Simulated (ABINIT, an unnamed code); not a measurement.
# How the form of the self-energy moves the gap of AlGaN2 (P3m1), part 2 of 2

Wanted: the gap of AlGaN2 (P3m1) under several approximations.

ABINIT 10.8.3.22 (patched build); LDA and many-body steps on it, plane waves. Known limits of the many-body steps: not at the basis limit; exchange with frozen shells missing; no spin-orbit coupling; coarse k mesh.

So far. Step 6 (G0W0, von der Linden-Horsch plasmon pole): Against G0W0 in ABINIT (3×3×2 mesh, 41 bands, screening to 114.3 eV, Godby-Needs plasmon pole), the gap moves by −0.032 eV. Step 7 (One-shot COHSEX): Against G0W0 in ABINIT (3×3×2 mesh, 41 bands, screening to 114.3 eV, Godby-Needs plasmon pole), the gap moves by +1.094 eV.

## (8) One-shot Hartree-Fock

This step: one-shot Hartree-Fock on LDA, plane waves, norm-conserving pseudopotentials.

Input file run.abi:

```
acell 3*1.0 Angstrom
rprim 
  3.145282644058 -0.000000000015 0.000000000000
  -1.572641322016 2.723894671844 0.000000000000
  0.000000000000 0.000000000000 5.096893730000
ntypat 3
znucl 13 31 7
natom 4
typat 1 2 3 3
xred 
  0.000000000000 0.000000000000 0.999263770000
  0.666666666667 0.333333333333 0.497174210000
  0.666666666667 0.333333333333 0.111803640000
  0.000000000000 0.000000000000 0.628158390000
pp_dirpath "pseudos"
pseudos "Al.upf, Ga.upf, N.upf"
ecut 36
ngkpt 3 3 2
nshiftk 1
shiftk 0 0 0
kptopt 1
chksymbreak 0
istwfk *1
occopt 1
irdwfk 1
optdriver 4
nband 17
gwcalctyp 5
ecutsigx 36
symsigma 1
nkptgw 1
kptgw 
  0.0000000000 0.0000000000 0.0000000000
bdgw 
  12 15
ixc_sigma 40
fftgw 31
indata_prefix "in"
outdata_prefix "out"
tmpdata_prefix "tmp"
```

Command:

```bash
$ abinit run.abi > log
```

Numbers of over 12 decimals in the logs are rounded to 6 here.

Log:

```text
.Version 10.8.3.22 of ABINIT. v10.8.2 released Aug 2026.

 Symmetries : space group P3 m 1 (#156); Bravais hP (primitive hexag.)
[... echo of the input left out ...]
== DATASET  1 ==================================================================
-   mpi_nproc: 1, omp_nthreads: -1 (-1 if OMP is not activated)

--- !DatasetInfo
iteration_state: {dtset: 1, }
dimensions: {natom: 4, nkpt: 6, mband: 17, nsppol: 1, nspinor: 1, nspden: 1, mpw: 3066, }
cutoff_energies: {ecut:  36.0, pawecutdg:  -1.0, }
[...]
13   5.381 -17.816 -21.198   0.000   1.000   0.000 -21.198  -3.381   2.000
       14   8.302 -13.907  -9.027   0.000   1.000   0.000  -9.027   4.879  13.181
       15  10.864 -12.213  -6.717   0.000   1.000   0.000  -6.717   5.496  16.360

== END DATASET(S) ==============================================================
================================================================================

 -outvars: echo values of variables after computation  --------
           etotal      0.0000000000E+00
            nband          17
             nkpt           6
          spgroup         156
 [... the other variables as echoed above ...]

 Calculation completed.
```

This step gave:

```
quasiparticle gap on the points computed              : 11.18 eV
starting gap on the mesh                              : 2.921 eV
k of the valence top                                  : 0, 0, 0
k of the conduction bottom                            : 0, 0, 0
least direct quasiparticle gap on the computed points : 11.18 eV
```

Against G0W0 in ABINIT (3×3×2 mesh, 41 bands, screening to 114.3 eV, Godby-Needs plasmon pole), the gap moves by +7.386 eV.

## (9) Screening, 3×3×2 mesh, 41 bands, screening to 114.3 eV

This step: RPA screening on LDA, plane waves, norm-conserving pseudopotentials.

run.abi: that of step 8 with these lines changed.

```diff
@@ -25,14 +25,14 @@
 irdwfk 1
-optdriver 4
-nband 17
-gwcalctyp 5
-ecutsigx 36
-symsigma 1
-nkptgw 1
-kptgw 
-  0.0000000000 0.0000000000 0.0000000000
-bdgw 
-  12 15
-ixc_sigma 40
-fftgw 31
+optdriver 3
+nband 41
+ecuteps 4.2
+inclvkb 2
+awtr 1
+symchi 1
+gwcalctyp 2
+nfreqre 16
+freqremax 40 eV
+nfreqim 8
+spmeth 1
+nomegasf 120
 indata_prefix "in"
```

Command:

```bash
$ abinit run.abi > log
```

Log:

```text
.Version 10.8.3.22 of ABINIT. v10.8.2 released Aug 2026.

 Symmetries : space group P3 m 1 (#156); Bravais hP (primitive hexag.)
[... echo of the input left out ...]
== DATASET  1 ==================================================================
-   mpi_nproc: 1, omp_nthreads: -1 (-1 if OMP is not activated)

--- !DatasetInfo
iteration_state: {dtset: 1, }
dimensions: {natom: 4, nkpt: 6, mband: 41, nsppol: 1, nspinor: 1, nspden: 1, mpw: 3066, }
cutoff_energies: {ecut:  36.0, pawecutdg:  -1.0, }
electrons: {nelect:   2.60000000E+01, charge:   0.00000000E+00, occopt:   1.00000000E+00, tsmear:   1.00000000E-02, }

 SCREENING: Calculation of the susceptibility and dielectric matrices

 Based on a program developped by R.W. Godby, V. Olevano, G. Onida, and L. Reining.
 Incorporated in ABINIT by V. Olevano, G.-M. Rignanese, and M. Torrent.
.Using double precision arithmetic ; gwpc =  8

[... cell and pseudopotentials left out ...]
--------------------------------------------------------------------------------

 ==== K-mesh for the wavefunctions ====
 Number of points in the irreducible wedge :     6
[... list of points left out ...]
 Together with  6 symmetry operations and time-reversal symmetry
 yields    18 points in the full Brillouin Zone.

 ==== Q-mesh for the screening function ====
 Number of points in the irreducible wedge :     6
[... list of points left out ...]
 Together with  6 symmetry operations and time-reversal symmetry
 yields    18 points in the full Brillouin Zone.

 setmesh: FFT mesh size selected  =    20x   20x   36
          total number of points  =        14400

 vcoul_init : cutoff-mode = AUXILIARY_FUNCTION
 q-points for optical limit:   1
     1)      0.000010    0.000020    0.000030

- screening: taking advantage of time-reversal symmetry
- Maximum band index for partially occupied states nbvw = 13
- Remaining bands to be divided among processors   nbcw = 28
- Number of bands treated by each node ~28

 Number of electrons calculated from density =   26.0000; Expected =   26.0000
 average of density, n =  0.088231
 r_s =    1.3935
 omega_plasma =   28.6527 [eV]

 calculating chi0 at frequencies [eV] :
  1    0.000000E+00    0.000000E+00
  2    2.666667E+00    0.000000E+00
  3    5.333333E+00    0.000000E+00
[...]
23    0.000000E+00    7.297355E+01
 24    0.000000E+00    1.027475E+02

--------------------------------------------------------------------------------
  q-point number  1        q = ( 0.000000, 0.000000, 0.000000) [r.l.u.]
--------------------------------------------------------------------------------
[... chi0 elements left out ...]
  [... further frequencies ...]

 No. of calculated frequencies >  15, stop printing
 For q-point:  0.000010 0.000020 0.000030
  dielectric constant =   6.6094
  dielectric constant without local fields =   7.1321

  Average fulfillment of the sum rule on Im[epsilon] for q-point    1 :     35.48  [%]
[... wings left out ...]
  q-point number  2        q = ( 0.333333, 0.000000, 0.000000) [r.l.u.]
--------------------------------------------------------------------------------
[... chi0 elements left out ...]
  [... further frequencies ...]

 No. of calculated frequencies >  15, stop printing
  Average fulfillment of the sum rule on Im[epsilon] for q-point    2 :     43.51  [%]

 [... 4 further q-points ...]
```

This step gave:

| Property | Result |
| --- | --- |
| ε∞ with local fields, on this mesh, along the program's q direction | 6.609 |
| the same without local fields | 7.132 |
| plasma frequency | 28.65 eV |
| plane waves in the screening matrix | 135 |

## (10) G0W0, contour deformation

This step: G0W0 on LDA, plane waves, norm-conserving pseudopotentials.

run.abi: that of step 9 with these lines changed.

```diff
@@ -25,14 +25,14 @@
 irdwfk 1
-optdriver 3
+optdriver 4
 nband 41
+gwcalctyp 2
+ecutsigx 36
+symsigma 1
+nkptgw 1
+kptgw 
+  0.0000000000 0.0000000000 0.0000000000
+bdgw 
+  12 15
 ecuteps 4.2
-inclvkb 2
-awtr 1
-symchi 1
-gwcalctyp 2
-nfreqre 16
-freqremax 40 eV
-nfreqim 8
-spmeth 1
-nomegasf 120
+irdscr 1
 indata_prefix "in"
```

Command:

```bash
$ abinit run.abi > log
```

Log:

```text
.Version 10.8.3.22 of ABINIT. v10.8.2 released Aug 2026.

 Symmetries : space group P3 m 1 (#156); Bravais hP (primitive hexag.)
[... echo of the input left out ...]
== DATASET  1 ==================================================================
-   mpi_nproc: 1, omp_nthreads: -1 (-1 if OMP is not activated)

--- !DatasetInfo
iteration_state: {dtset: 1, }
dimensions: {natom: 4, nkpt: 6, mband: 41, nsppol: 1, nspinor: 1, nspden: 1, mpw: 3066, }
cutoff_energies: {ecut:  36.0, pawecutdg:  -1.0, }
[...]
13   5.381 -17.816 -21.198   3.832   0.758  -0.320 -17.475   0.341   5.722
[...]
15  10.864 -12.213  -6.717  -3.826   0.790  -0.266 -10.894   1.319  12.184
       15   0.000   0.000   0.000  -0.000   0.000   0.000  -0.000  -0.000  -0.000

== END DATASET(S) ==============================================================
================================================================================

 -outvars: echo values of variables after computation  --------
           etotal      0.0000000000E+00
            nband          41
             nkpt           6
          spgroup         156
 [... the other variables as echoed above ...]

 Calculation completed.
```

Numbers from this step:

| Quantity | Value |
| --- | --- |
| G0W0 gap on the points computed | 3.785 eV |
| starting gap on the mesh | 2.921 eV |
| k of the valence top | 0, 0, 0 |
| k of the conduction bottom | 0, 0, 0 |
| least direct G0W0 gap on the computed points | 3.785 eV |

Against G0W0 in ABINIT (3×3×2 mesh, 41 bands, screening to 114.3 eV, Godby-Needs plasmon pole), the gap moves by −0.010 eV.

## (11) Side by side

| run | mesh | bands | screening cutoff (eV) | DFT gap (eV) | gap on the mesh (eV) | direct (eV) | ε∞ used |
| --- | --- | --- | --- | --- | --- | --- | --- |
| G0W0, Godby-Needs plasmon pole | 3×3×2 | 41 | 114.3 | 2.921 | 3.795 | 3.795 | 6.60 |
| G0W0, Hybertsen-Louie plasmon pole | 3×3×2 | 41 | 114.3 | 2.921 | 3.823 | 3.823 | 6.60 |
| G0W0, von der Linden-Horsch plasmon pole | 3×3×2 | 41 | 114.3 | 2.921 | 3.763 | 3.763 | 6.60 |
| one-shot COHSEX | 3×3×2 | 41 | 114.3 | 2.921 | 4.889 | 4.889 | 6.60 |
| one-shot Hartree-Fock | 3×3×2 | - | - | 2.921 | 11.181 | 11.181 | - |
| G0W0, contour deformation | 3×3×2 | 41 | 114.3 | 2.921 | 3.785 | 3.785 | 6.61 |

## (12) Summary of results

```
G0W0, Godby-Needs plasmon pole           : 3.795 eV
G0W0, Hybertsen-Louie plasmon pole       : 3.823 eV
G0W0, von der Linden-Horsch plasmon pole : 3.763 eV
one-shot COHSEX                          : 4.889 eV
one-shot Hartree-Fock                    : 11.181 eV
G0W0, contour deformation                : 3.785 eV
known limits                             : not at the basis limit; exchange with frozen shells missing; no spin-orbit coupling; coarse k mesh
```

In words: G0W0, Hybertsen-Louie plasmon pole: +0.028 eV against G0W0, Godby-Needs plasmon pole. G0W0, von der Linden-Horsch plasmon pole: −0.032 eV against G0W0, Godby-Needs plasmon pole. One-shot COHSEX: +1.094 eV against G0W0, Godby-Needs plasmon pole. One-shot Hartree-Fock: +7.386 eV against G0W0, Godby-Needs plasmon pole. G0W0, contour deformation: −0.010 eV against G0W0, Godby-Needs plasmon pole. Bare exchange alone opens the gap to 11.18 eV; against G0W0, correlation takes back 7.39 eV. Static COHSEX lies above G0W0: it lacks the factor Z and overstates the Coulomb hole of the filled states. Bands and cutoff are finite, so the gap is not at the basis limit. The miss can reach some tenths of an eV and take either sign; the mesh is an error of its own. In the G0W0 runs levels were corrected at 1 k point alone, so a gap called «on the mesh» is the least over those, and an edge elsewhere would be missed. The 3×3×2 mesh is coarse for this cell, which bears on the long-range parts of exchange and screening. The norm-conserving file of at least one element keeps a d shell over frozen s and p shells of the same row. Exchange with those shells is missing from the self-energy, an error of 0.3 to 0.9 eV in cases checked, whose sign depends on which edge lies on those atoms. The many-body steps are scalar-relativistic: spin-orbit coupling is not in them.

[Paths, hosts, dates, memory and timing lines, banners, echoed tables and standing remarks are left out of the program output.]

[Logs are printed without paths, hosts, clocks, repeated set-up lines and the standing remarks that a program may print on its own settings, such as how far it seeks lower states.]

[Runs of the session that timed out or met a known fault of the program may be left out.]

[Hosts, paths, dates, database ids (printed as entryN), source tags and the programs' standing remarks are cut or masked in the printed files.]

[G0W0 gaps are taken among the corrected bands and points alone; a level outside them can change the order at an edge.]

[Where the unnamed code stands beside ABINIT at settings called matched, ABINIT's density can come from a denser mesh and the files from another edition; pairs whose starting gaps differed by over 0.03 eV were left out, so agreement reads better than it is.]
